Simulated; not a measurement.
**Ca_Al (+1) in a 80-atom cell of Al2O3 (R-3c)**

Wanted: the geometry of Ca_Al at charge +1 in Al2O3 (R-3c), and the states that it brings. We take a cell of 80 host atoms with 1 Al taken out and 1 Ca put in.

Calculated with an electronic-structure code; plane-wave PAW DFT, PBEsol; relaxation and single points of a defect supercell at fixed charge in a uniform background.

## (1) Set-up

The cell holds 80 atoms: 31 Al, 1 Ca and 48 O. Cell: a = 10.278 Å, b = 10.278 Å, c = 10.278 Å, α = 55.3°, β = 55.3°, γ = 55.3°. It derives from Al2O3 (space group R-3c). Nearest the centre at fractional (0.426, 0.426, 0.426): Ca2 at 0.00 Å, O49 at 1.86 Å, O20 at 1.86 Å, O26 at 1.86 Å, O47 at 1.97 Å, O25 at 1.97 Å, O18 at 1.97 Å, Al1 at 2.66 Å. The cell carries charge +1.

As a file:

```xyz
80
Lattice="4.7733 2.7559 8.6752 -4.7733 2.7559 8.6752 0.0000 -5.5117 8.6752" Properties=species:S:1:pos:R:3 pbc="T T T"
Al    0.0000    0.0000    8.4317
Ca    0.0000    0.0000   11.0876
Al    0.0000    0.0000    1.9253
Al    0.0000    0.0000    4.5811
O     0.9268   -1.3779    5.4220
O     1.6567    0.1137    7.5908
O    -1.6567   -0.1137    5.4220
O     0.7299    1.4916    5.4220
O    -0.7299   -1.4916    7.5908
O    -0.9268    1.3779    7.5908
Al    0.0000   -2.7559   12.7694
Al    0.0000   -2.7559   15.4252
Al    0.0000   -2.7559    6.2629
Al    0.0000   -2.7559    8.9188
O     0.9268   -4.1338    9.7597
O     1.6567   -2.6422   11.9285
O    -1.6567   -2.8696    9.7597
O     0.7299   -1.2642    9.7597
O    -0.7299   -4.2475   11.9285
O    -0.9268   -1.3779   11.9285
Al   -2.3867    1.3779   12.7694
Al   -2.3867    1.3779   15.4252
Al   -2.3867    1.3779    6.2629
Al   -2.3867    1.3779    8.9188
O    -1.4598    0.0000    9.7597
O    -0.7299    1.4916   11.9285
O    -4.0434    1.2642    9.7597
O    -1.6567    2.8696    9.7597
O    -3.1166   -0.1137   11.9285
O    -3.3135    2.7559   11.9285
Al   -2.3867   -1.3779   17.1070
Al   -2.3867   -1.3779   19.7628
Al   -2.3867   -1.3779   10.6005
Al   -2.3867   -1.3779   13.2564
O    -1.4598   -2.7559   14.0973
O    -0.7299   -1.2642   16.2661
O    -4.0434   -1.4916   14.0973
O    -1.6567    0.1137   14.0973
O    -3.1166   -2.8696   16.2661
O    -3.3135    0.0000   16.2661
Al    2.3867    1.3779   12.7694
Al    2.3867    1.3779   15.4252
Al    2.3867    1.3779    6.2629
Al    2.3867    1.3779    8.9188
O     3.3135    0.0000    9.7597
O     4.0434    1.4916   11.9285
O     0.7299    1.2642    9.7597
O     3.1166    2.8696    9.7597
O     1.6567   -0.1137   11.9285
O     1.4598    2.7559   11.9285
Al    2.3867   -1.3779   17.1070
Al    2.3867   -1.3779   19.7628
Al    2.3867   -1.3779   10.6005
Al    2.3867   -1.3779   13.2564
O     3.3135   -2.7559   14.0973
O     4.0434   -1.2642   16.2661
O     0.7299   -1.4916   14.0973
O     3.1166    0.1137   14.0973
O     1.6567   -2.8696   16.2661
O     1.4598    0.0000   16.2661
Al    0.0000    2.7559   17.1070
Al    0.0000    2.7559   19.7628
Al    0.0000    2.7559   10.6005
Al    0.0000    2.7559   13.2564
O     0.9268    1.3779   14.0973
O     1.6567    2.8696   16.2661
O    -1.6567    2.6422   14.0973
O     0.7299    4.2475   14.0973
O    -0.7299    1.2642   16.2661
O    -0.9268    4.1338   16.2661
Al    0.0000    0.0000   21.4446
Al    0.0000    0.0000   24.1004
Al    0.0000    0.0000   14.9382
Al    0.0000    0.0000   17.5940
O     0.9268   -1.3779   18.4349
O     1.6567    0.1137   20.6037
O    -1.6567   -0.1137   18.4349
O     0.7299    1.4916   18.4349
O    -0.7299   -1.4916   20.6037
O    -0.9268    1.3779   20.6037
```

The host's dielectric constants go in as inputs: (3.29, 3.29, 3.26) for the electrons alone, (9.66, 9.66, 11.75) with the ions, from a response run on this crystal (DFPT, PBEsol) at that run's own cell.

The cell's shortest repeat is 9.5 Å.

Spin is on, and the cell's moment is fixed at 2 μB.

## (2) Geometry, PBEsol

Each atom starts 0.05 Å or so off its site in a random direction: a symmetric start keeps its symmetry, and would miss off-centre moves and Jahn–Teller distortions. Forces are taken at one point at (¼, ¼, ¼). The cell holds 1 electron fewer than the neutral one, with a uniform background that keeps it neutral on the whole. The moment is locked at 2 μB to get this spin state; other moments, where tried, are runs of their own.

qp1_M2.relax/input.yaml

```yaml
crystal:
  lattice:
    - [2.38665266, 1.37793456, 4.33762254]
    - [-2.38665266, 1.37793456, 4.33762254]
    - [0.0, -2.75586912, 4.33762254]
  atoms:
    - { symbol: Al, position: [0.6479532, 0.6479532, 0.6479532] }
    - { symbol: Al, position: [0.8520468, 0.8520468, 0.8520468] }
    - { symbol: Al, position: [0.1479532, 0.1479532, 0.1479532] }
    - { symbol: Al, position: [0.3520468, 0.3520468, 0.3520468] }
    - { symbol: O, position: [0.44416831, 0.05583169, 0.75] }
    - { symbol: O, position: [0.94416831, 0.25, 0.55583169] }
    - { symbol: O, position: [0.05583169, 0.75, 0.44416831] }
    - { symbol: O, position: [0.75, 0.44416831, 0.05583169] }
    - { symbol: O, position: [0.25, 0.55583169, 0.94416831] }
    - { symbol: O, position: [0.55583169, 0.94416831, 0.25] }
  supercell: [2, 2, 2]
  defects: [{ substitution: { at: 1, symbol: Ca } }]
total_charge: 1
basis:
  ecutwfc: 420
  xc_grid: 2
hamiltonian:
  xc: pbesol
  pseudopotentials: { kind: paw, paw: { folder: soft_1 }, xc_functional: pbe }
kpoints:
  mp_grid: { grid: [1, 1, 1], shift: [0.25, 0.25, 0.25] }
magnetization:
  spin_polarized: true
  initial_magnetization: 2
  spin_locking: { lock_magnetization: hard }
scf:
  occupations: { method: fixed }
  max_iter: 80
output:
  forces: true
  charged_corrections: { epsilon: [3.29, 3.29, 3.26], static_epsilon: [9.66, 9.66, 11.75] }
relax:
  f_tol: 0.02
  max_steps: 80
  random_displacement: { amplitude: 0.05, seed: 3659 }
checkpoint:
  write: "../qp1_M2.relax.run"
  compress: false
  write_wavefunctions: true
  write_every: 100000
```

Run with:

```
dft run input.yaml --threads 4 --pin off --max-ram 7536MiB --backend cpu --events-out ev --progress --plain --runs-dir out
```

Numbers of over 12 decimals in the logs are rounded to 6 here.

Output:

```text
[... repeated set-up lines and file paths are left out, and long positions are rounded to six places ...]
Engine: dft, aarch64-unknown-linux-gnu
Pseudopotentials: kind: paw
Pseudopotential: Al, paw, valence charge 3, recommended cutoff 420 eV (normal), soft_1/Al.paw
Pseudopotential: Ca, paw, valence charge 10, recommended cutoff 420 eV (normal), soft_1/Ca.paw
Pseudopotential: O, paw, valence charge 6, recommended cutoff 420 eV (normal), soft_1/O.paw
Functional definition: PBEsol
  exchange = pbesol_x
  correlation = pbesol_c
Crystal: 80 atoms, lattice volume = 684.717 Å³
Basis set: ecut = 420 eV, 13355 PW (Γ), exchange–correlation on 144×144×144 points (8 copies of the dense FFT grid, shifted against one another)
Bands: 276, of which v1, the nominal top of the filled ones, is band 195 counted from 1 (194 counted from 0)
Symmetry: 1 space group operations
k-points: 1
Non-local potential: Al, projectors of the file, l = 0: 2, l = 1: 2, l = 2: 1
Non-local potential: Ca, projectors of the file, l = 0: 3, l = 1: 2, l = 2: 2
Non-local potential: O, projectors of the file, l = 0: 2, l = 1: 2, l = 2: 1
PAW form: soft (Blöchl's): semilocal exchange-correlation on the pseudo side does not see the compensation charge
PAW frozen core: Al, regenerated for the run's functional, and the local potential with it (the file was generated under x = pbe(κ = 0.804, μ = 0.219515), c = pbe(β = 0.066725))
PAW frozen core: Ca, regenerated for the run's functional, and the local potential with it (the file was generated under x = pbe(κ = 0.804, μ = 0.219515), c = pbe(β = 0.066725))
PAW frozen core: O, regenerated for the run's functional, and the local potential with it (the file was generated under x = pbe(κ = 0.804, μ = 0.219515), c = pbe(β = 0.066725))
PAW one-centre angular grid: Al, 110 points (default); XC on 64 Gauss nodes
PAW one-centre angular grid: Ca, 110 points (default); XC on 64 Gauss nodes
PAW one-centre angular grid: O, 110 points (default); XC on 64 Gauss nodes
Initial density: superposition of atomic densities (chi_scale 0.1, normalization cell, long waves kept (reshape's long-wave potential 0.29 eV rms))
Starting moments: Σ|m| = 2 μB on 80 of 80 sites
Initial wavefunctions: pseudopotential atomic-orbital guess
Functional: x = pbesol(κ = 0.804, μ = 0.123457), c = pbesol(β = 0.046)
SCF iter   1: F=—  HF=-45137.359065 eV  |F-HF|=—  |Δ(HF+E_count)|=         —  Δρ=6.22e-2 (↑6.22e-2 ↓6.09e-2)  dr2=1.31e2  dr2_m=2.41e-1  M=2.000 μB ∫|m|=2.013 μB  β_m=0.30  ethr=3.10e-3  ⟨swp⟩=7.0  Hψ=1804  notcnv=0  defer=154
preconditioner: auto → Resta (q_TF=auto, 2.484 Å⁻¹)  ε∞=3.3  [insulator: Δε(μ)=0.053 eV  Ē_g=18.595 eV  n_scr=174 (ndim 8)  ℏωp=28.0 eV  f_vac=0.000  ε∞_Penn≈3.3]
spin=Collinear: Resta preconditioning applied to the charge; magnetization (m = ρ↑ − ρ↓) channel mixes plain (no charge-response kernel on spin).
SCF iter   2: F=—  HF=-45109.220231 eV  |F-HF|=—  |Δ(HF+E_count)|=    2.81e1  Δρ=3.17e-2 (↑3.17e-2 ↓3.10e-2)  dr2=4.09e1  dr2_m=8.37e-2  M=2.000 μB ∫|m|=2.053 μB  β_m=0.45  ethr=3.10e-3  ⟨swp⟩=3.0  Hψ=975  notcnv=0  defer=157
SCF iter   3: F=—  HF=-45099.233915 eV  |F-HF|=—  |Δ(HF+E_count)|=    9.99e0  Δρ=2.61e-2 (↑1.38e-2 ↓2.61e-2)  dr2=6.84e0  dr2_m=6.30e-1  M=2.000 μB ∫|m|=2.267 μB  β_m=0.46  ethr=3.10e-3  ⟨swp⟩=4.5  Hψ=989  notcnv=0  defer=158
SCF iter   4: F=—  HF=-45098.082922 eV  |F-HF|=—  |Δ(HF+E_count)|=    1.15e0  Δρ=1.41e-2 (↑8.74e-3 ↓1.41e-2)  dr2=1.80e0  dr2_m=2.77e-1  M=2.000 μB ∫|m|=2.157 μB  β_m=0.60  ethr=1.75e-3  ⟨swp⟩=2.5  Hψ=773  notcnv=0  defer=158
SCF iter   5: F=—  HF=-45098.316199 eV  |F-HF|=—  |Δ(HF+E_count)|=   2.33e-1  Δρ=1.76e-2 (↑5.76e-3 ↓1.76e-2)  dr2=3.07e0  dr2_m=3.80e-1  M=2.000 μB ∫|m|=2.197 μB  β_m=0.53  ethr=4.61e-4  ⟨swp⟩=3.5  Hψ=883  notcnv=0  defer=158
SCF iter   6: F=—  HF=-45097.987773 eV  |F-HF|=—  |Δ(HF+E_count)|=   3.28e-1  Δρ=1.01e-2 (↑2.43e-3 ↓1.01e-2)  dr2=1.01e0  dr2_m=1.33e-1  M=2.000 μB ∫|m|=2.156 μB  β_m=0.47  ethr=4.61e-4  ⟨swp⟩=2.5  Hψ=836  notcnv=0  defer=158
SCF iter   7: F=—  HF=-45097.972810 eV  |F-HF|=—  |Δ(HF+E_count)|=   1.50e-2  Δρ=8.64e-3 (↑1.60e-3 ↓8.64e-3)  dr2=6.75e-1  dr2_m=1.03e-1  M=2.000 μB ∫|m|=2.156 μB  β_m=0.38  ethr=2.58e-4  ⟨swp⟩=2.0  Hψ=630  notcnv=0  defer=158
SCF iter   8: F=—  HF=-45097.939882 eV  |F-HF|=—  |Δ(HF+E_count)|=   3.29e-2  Δρ=7.77e-3 (↑9.16e-4 ↓7.77e-3)  dr2=5.27e-1  dr2_m=9.15e-2  M=2.000 μB ∫|m|=2.158 μB  β_m=0.43  ethr=1.73e-4  ⟨swp⟩=2.0  Hψ=405  notcnv=0  defer=158
SCF iter   9: F=—  HF=-45097.930497 eV  |F-HF|=—  |Δ(HF+E_count)|=   9.38e-3  Δρ=4.62e-3 (↑5.70e-4 ↓4.62e-3)  dr2=1.82e-1  dr2_m=3.03e-2  M=2.000 μB ∫|m|=2.149 μB  β_m=0.34  ethr=1.35e-4  ⟨swp⟩=1.5  Hψ=404  notcnv=0  defer=158
SCF iter  10: F=—  HF=-45097.924976 eV  |F-HF|=—  |Δ(HF+E_count)|=   5.52e-3  Δρ=2.81e-3 (↑3.16e-4 ↓2.81e-3)  dr2=6.48e-2  dr2_m=1.17e-2  M=2.000 μB ∫|m|=2.148 μB  β_m=0.62  ethr=4.67e-5  ⟨swp⟩=2.0  Hψ=406  notcnv=0  defer=158
SCF iter  11: F=—  HF=-45097.924990 eV  |F-HF|=—  |Δ(HF+E_count)|=   1.42e-5  Δρ=2.43e-3 (↑1.86e-4 ↓2.43e-3)  dr2=4.81e-2  dr2_m=9.29e-3  M=2.000 μB ∫|m|=2.150 μB  β_m=0.51  ethr=1.66e-5  ⟨swp⟩=2.5  Hψ=413  notcnv=0  defer=158
SCF iter  12: F=—  HF=-45097.923991 eV  |F-HF|=—  |Δ(HF+E_count)|=   1.00e-3  Δρ=8.94e-4 (↑1.48e-4 ↓8.94e-4)  dr2=6.97e-3  dr2_m=1.19e-3  M=2.000 μB ∫|m|=2.150 μB  β_m=0.47  ethr=1.23e-5  ⟨swp⟩=1.5  Hψ=404  notcnv=0  defer=158
SCF iter  13: F=—  HF=-45097.924252 eV  |F-HF|=—  |Δ(HF+E_count)|=   2.61e-4  Δρ=4.84e-4 (↑6.25e-5 ↓4.84e-4)  dr2=2.08e-3  dr2_m=3.42e-4  M=2.000 μB ∫|m|=2.150 μB  β_m=0.39  ethr=1.79e-6  ⟨swp⟩=2.0  Hψ=555  notcnv=0  defer=158
SCF iter  14: F=—  HF=-45097.924180 eV  |F-HF|=—  |Δ(HF+E_count)|=   7.13e-5  Δρ=7.55e-5 (↑3.25e-5 ↓7.55e-5)  dr2=5.49e-5  dr2_m=7.02e-6  M=2.000 μB ∫|m|=2.150 μB  β_m=0.37  ethr=5.34e-7  ⟨swp⟩=1.0  Hψ=402  notcnv=0  defer=158
SCF iter  15: F=—  HF=-45097.924179 eV  |F-HF|=—  |Δ(HF+E_count)|=   9.40e-7  Δρ=6.77e-5 (↑1.93e-5 ↓6.77e-5)  dr2=3.80e-5  dr2_m=7.32e-6  M=2.000 μB ∫|m|=2.150 μB  β_m=0.52  ethr=1.41e-8  ⟨swp⟩=2.5  Hψ=672  notcnv=0  defer=158
SCF iter  16: F=—  HF=-45097.924181 eV  |F-HF|=—  |Δ(HF+E_count)|=   1.86e-6  Δρ=3.07e-5 (↑1.35e-5 ↓3.07e-5)  dr2=9.48e-6  dr2_m=1.19e-6  M=2.000 μB ∫|m|=2.150 μB  β_m=0.44  ethr=2.56e-9  ⟨swp⟩=2.0  Hψ=1348  notcnv=0
SCF iter  17: F=—  HF=-45097.924181 eV  |F-HF|=—  |Δ(HF+E_count)|=   4.45e-8  Δρ=2.17e-5 (↑7.25e-6 ↓2.17e-5)  dr2=4.55e-6  dr2_m=6.26e-7  M=2.000 μB ∫|m|=2.150 μB  β_m=0.46  ethr=2.43e-9  ⟨swp⟩=3.0  Hψ=961  notcnv=0
[...]
relax step   5: F+E_penalty+E_count = -45103.38607035 eV  Δ(F+E_penalty+E_count) = -7.184e-2 eV  max|allowed force component| = 1.034e-1 eV/Å  Δτ_max = 0.1163 Å  (10 SCF iters, dr2 threshold 4.07e-5 eV, accepted)
relax step   6: F+E_penalty+E_count = -45103.39001137 eV  Δ(F+E_penalty+E_count) = -3.941e-3 eV  max|allowed force component| = 5.010e-2 eV/Å  Δτ_max = 0.0081 Å  (9 SCF iters, dr2 threshold 6.68e-7 eV, accepted)
SCF iter   1: F=—  HF=-45103.390689 eV  |F-HF|=—  |Δ(HF+E_count)|=         —  Δρ=8.02e-4 (↑1.16e-4 ↓8.02e-4)  dr2=6.68e-3  dr2_m=1.00e-3  M=2.000 μB ∫|m|=2.161 μB  β_m=0.30  ethr=1.57e-5  ⟨swp⟩=4.0  Hψ=690  notcnv=0  defer=158
SCF iter   2: F=—  HF=-45103.390335 eV  |F-HF|=—  |Δ(HF+E_count)|=   3.54e-4  Δρ=3.12e-4 (↑1.71e-4 ↓3.12e-4)  dr2=1.84e-3  dr2_m=5.79e-5  M=2.000 μB ∫|m|=2.160 μB  β_m=0.26  ethr=1.71e-6  ⟨swp⟩=2.0  Hψ=574  notcnv=0  defer=156
SCF iter   3: F=—  HF=-45103.390155 eV  |F-HF|=—  |Δ(HF+E_count)|=   1.80e-4  Δρ=1.28e-4 (↑9.65e-5 ↓1.28e-4)  dr2=1.23e-4  dr2_m=4.95e-5  M=2.000 μB ∫|m|=2.161 μB  β_m=0.54  ethr=4.71e-7  ⟨swp⟩=1.5  Hψ=403  notcnv=0  defer=150
SCF iter   4: F=—  HF=-45103.390160 eV  |F-HF|=—  |Δ(HF+E_count)|=   5.38e-6  Δρ=6.54e-5 (↑2.54e-5 ↓6.54e-5)  dr2=4.83e-5  dr2_m=5.00e-6  M=2.000 μB ∫|m|=2.160 μB  β_m=0.44  ethr=3.14e-8  ⟨swp⟩=2.0  Hψ=788  notcnv=0  defer=150
SCF iter   5: F=—  HF=-45103.390634 eV  |F-HF|=—  |Δ(HF+E_count)|=   4.74e-4  Δρ=1.19e-5 (↑8.27e-6 ↓1.19e-5)  dr2=1.42e-6  dr2_m=1.29e-7  M=2.000 μB ∫|m|=2.160 μB  β_m=0.54  ethr=1.24e-8  ⟨swp⟩=2.0  Hψ=611  notcnv=0  defer=150
SCF iter   6: F=—  HF=-45103.390634 eV  |F-HF|=—  |Δ(HF+E_count)|=   1.68e-8  Δρ=1.05e-5 (↑4.60e-6 ↓1.05e-5)  dr2=1.38e-6  dr2_m=1.23e-7  M=2.000 μB ∫|m|=2.160 μB  β_m=0.51  ethr=3.65e-10  ⟨swp⟩=2.0  Hψ=788  notcnv=0  defer=150
SCF iter   7: F=—  HF=-45103.390634 eV  |F-HF|=—  |Δ(HF+E_count)|=   1.45e-9  Δρ=9.84e-6 (↑2.82e-6 ↓9.84e-6)  dr2=1.05e-6  dr2_m=1.18e-7  M=2.000 μB ∫|m|=2.160 μB  β_m=0.42  ethr=3.55e-10  ⟨swp⟩=2.0  Hψ=740  notcnv=0  defer=150
SCF iter   8: F=—  HF=-45103.390634 eV  |F-HF|=—  |Δ(HF+E_count)|=   6.51e-8  Δρ=3.41e-6 (↑1.34e-6 ↓3.41e-6)  dr2=1.36e-7  dr2_m=1.46e-8  M=2.000 μB ∫|m|=2.160 μB  β_m=0.45  ethr=2.70e-10  ⟨swp⟩=1.0  Hψ=402  notcnv=0  defer=150
iter 9 did not close the SCF: its close was put off for a magnetic moment that had not settled (scf_convergence_deferred on its scf_iter line)
SCF iter   9: F=-45103.390634 eV  HF=-45103.390634 eV  |F-HF|=6.19e-9  |Δ(HF+E_count)|=   7.90e-9  Δρ=1.01e-6 (↑4.49e-7 ↓1.01e-6)  dr2=1.10e-8  dr2_m=1.60e-9  M=2.000 μB ∫|m|=2.160 μB  β_m=0.53  ethr=2.56e-11  ⟨swp⟩=3.0  Hψ=1039  notcnv=0
SCF iter  10: F=-45103.390634 eV  HF=-45103.390634 eV  |F-HF|=1.01e-9  |Δ(HF+E_count)|=  3.35e-10  Δρ=3.56e-7 (↑1.99e-7 ↓3.56e-7)  dr2=1.56e-9  dr2_m=1.46e-10  M=2.000 μB ∫|m|=2.160 μB  ethr=2.82e-12  ⟨swp⟩=1.0  Hψ=1301  notcnv=0
SCF 7 converged in 10 iterations: F = -45103.390634 eV  dr2 = 1.56e-9
relax step   7: F+E_penalty+E_count = -45103.39063419 eV  Δ(F+E_penalty+E_count) = -6.228e-4 eV  max|allowed force component| = 1.246e-2 eV/Å  Δτ_max = 0.0034 Å  (10 SCF iters, accepted)
NSCF: frozen V_eff on 1 k-points
the band table was solved once a step of the walk had ended and its energy, with any forces and stress, was formed, with the checks that follow a solve (2763 applications of the Hamiltonian). They found nothing against the state; [...]
SCF converged after 10 iterations
Stability checked in part: among states of this total moment the steps that led to this state did not find it unstable. No probe was made; neither looks for a lower state of another moment (fixed_total_moment; see scf.lower_state_search)
Magnetization: 2.0000 μB (196.0000 up, 194.0000 down)
Absolute magnetization: 2.1626 μB (∫|ρ↑−ρ↓|, with the PAW one-centre terms)
Spin contamination: 0.0024 ħ² per cell (⟨S²⟩ above its minimum at these occupations)
Per-site moments (μB) at R_I (Å): [(-0.000810614, 0.773926), (0.022839, 0.862469), (-0.00018607, 0.767471), [... 77 left out ...]
Free energy (F): -45103.390634 eV
Harris-Foulkes:  -45103.390634 eV  (|F-HF|=1.01e-9)
Internal energy: -45103.390634 eV  (E = F + TS)
E sigma→0 (E₀):  -45103.390634 eV
Fermi energy:    7.670939 (↑ 7.608934, ↓ 7.670939) eV
--- Per-component energies (eV) ---
  E_band       = 378.584036
  E_kinetic    = 9318.597003
  E_local      = -16230.462891  (includes V_loc(G=0)·N_el)
  E_nonlocal   = 2912.140917
  E_hartree    = 6102.681085
  E_xc         = -4761.933657
  E_vxc        = -5533.494626  (∫ρ·V_xc dr)
  E_paw        = -22565.325608  (= ΣΔE_a)
  E_vpaw       = -2293.596530  (= ΣTr[D̂ρ^β])
  E_aug_tail   = 0.037945  (compensation charges beyond the density's cutoff)
  E_ewald      = -19881.531355
  E_core_change = 2.405925  (= ΣΔE_core)
  E_smearing   = -0.000000  (= −TS)
  E_closure    = -0.000000  (closes the sum)
  E_deformation_potential = 18.828438  (in the stress; not in F)
  Σ components = -45103.390634   (vs F -45103.390634, Δ=0.00e0)
--- Forces (eV/Å), atoms counted from 1 ---
  atom   1  Al     0.00062970     0.00072554     0.00085711
  atom   2  Ca    -0.00199421     0.00404653    -0.00538255
  [... 15 atoms left out ...]
  atom  18  O     -0.00660532     0.00613092     0.00326678
  [... 1 atom left out ...]
  atom  20  O     -0.00036880     0.00065886    -0.00315665
  [... 4 atoms left out ...]
  atom  25  O      0.00895023     0.00140261     0.00238466
  atom  26  O      0.00319042     0.00225042    -0.00153472
  [... 20 atoms left out ...]
  atom  47  O      0.00000740    -0.01086754     0.00022693
  [... 1 atom left out ...]
  atom  49  O     -0.00422635    -0.00567430    -0.00550131
  [... 3 atoms left out ...]
  atom  53  Al    -0.00680767     0.00054463    -0.00617301
  [... 9 atoms left out ...]
  atom  63  Al    -0.00104856    -0.00512809    -0.00438352
  [... 17 atoms left out ...]
  max |Σ_I F_I| component: 1.58e-5 eV/Å
--- Charged-cell corrections in eV (Makov–Payne, q = +1.000 e, ε = [9.660, 9.660, 11.750]) ---
  F (periodic)     = -45103.390634  (uncorrected; the corrections below are reported, never added to it)
  E_corr1          = +0.228800  (monopole, q²α_M/2ε̄L, of the cell on which ε is isotropic)
  F Makov-Payne    = -45103.161834  (F + E_corr1; no measured alignment; for a localised charge, not one spread in a band: unchecked)
  no potential alignment in this run, which stands beside a crystal: run the host's input off dft write-host-input, and read the two finished runs by dft place-levels (neither reads a slab, a wire or a sheet, whose cell leaves a vacuum)
--- Band table (eV) ---
  k-point 0 ↑: bands = ["-28.5153", "-11.4893", "-11.3147", "-11.3099", [... 268 left out ...] "20.4775", "20.6287", "20.6501", "20.7748"]
  k-point 0 ↓: bands = ["-28.4814", "-11.4343", "-11.1635", "-11.1578", [... 268 left out ...] "20.4970", "20.6461", "20.6672", "20.7852"]
--- Relaxed structure (7 steps of the walk, 7 accepted, 0 SCFs on fresh bases) ---
  F+E_penalty+E_count = -45103.39063419 eV   max|allowed force component| = 1.246e-2 eV/Å
  atoms:
    - { symbol: Al, position: [0.325365, 0.326691, 0.325959] }
    - { symbol: Ca, position: [0.436087, 0.437342, 0.436717] }
    [... 15 atoms left out ...]
    - { symbol: O, position: [0.377354, 0.209672, 0.529710] }
    [... 1 atom left out ...]
    - { symbol: O, position: [0.242256, 0.476720, 0.661129] }
    [... 4 atoms left out ...]
    - { symbol: O, position: [0.208399, 0.530429, 0.377923] }
    - { symbol: O, position: [0.475358, 0.661835, 0.242900] }
    [... 20 atoms left out ...]
    - { symbol: O, position: [0.529121, 0.378666, 0.208981] }
    [... 1 atom left out ...]
    - { symbol: O, position: [0.660614, 0.243585, 0.475913] }
    [... 3 atoms left out ...]
    - { symbol: Al, position: [0.575262, 0.068935, 0.574700] }
    [... 9 atoms left out ...]
    - { symbol: Al, position: [0.574149, 0.576506, 0.068229] }
    [... 17 atoms left out ...]
```

Run time: 3.1 min. Hardware: 4 threads of Arm Neoverse V1, shared host; peak memory 2.3 GiB; 12 min of CPU time.

Relaxation path:

| step | energy less that of the first step (eV) | largest force component (eV/Å) |
| --- | --- | --- |
| 1 | 0.0000 | 5.3106 |
| 2 | -3.7375 | 2.2538 |
| 3 | -5.2943 | 0.4765 |
| 4 | -5.3900 | 0.8068 |
| 5 | -5.4619 | 0.1034 |
| 6 | -5.4658 | 0.0501 |
| 7 | -5.4665 | 0.0125 |

The atoms that moved most (Å, from the sites as typed, ahead of the random displacement, the mean shift of all atoms taken out):

```csv
atom,dx,dy,dz,length
O49,0.340,-0.018,0.037,0.343
O20,-0.186,-0.285,0.037,0.342
O26,-0.154,0.303,0.037,0.342
Ca2,0.000,0.000,0.271,0.271
O18,0.077,-0.038,-0.079,0.117
O25,-0.071,-0.047,-0.079,0.116
O47,-0.006,0.085,-0.079,0.116
O80,0.066,-0.038,-0.042,0.087
```

The largest force component ends at 0.0125 eV/Å, within the tolerance of 0.02 eV/Å. The energy fell by 5.47 eV, counted from the randomly displaced start.

Neighbours of Ca2 at the end:

```csv
atom,distance (Å)
O20,2.091
O49,2.091
O26,2.091
O18,2.272
O47,2.272
O25,2.272
Al1,2.881
Al53,2.904
Al33,2.905
Al63,2.905
```

[end of part 1 of 2]

[Logs are printed without paths, hosts, clocks, repeated set-up lines and the standing remarks that a program may print on its own settings, such as how far it seeks lower states.]

[Hosts, paths, dates, database ids (printed as entryN), source tags and the programs' standing remarks are cut or masked in the printed files.]

[A defect's name tells the site on which it was built; relaxed atoms can leave that site.]

[For some hosts the program warned that the k-mesh of the response run may be too coarse for force constants and the static dielectric constant; such warnings are not shown here.]
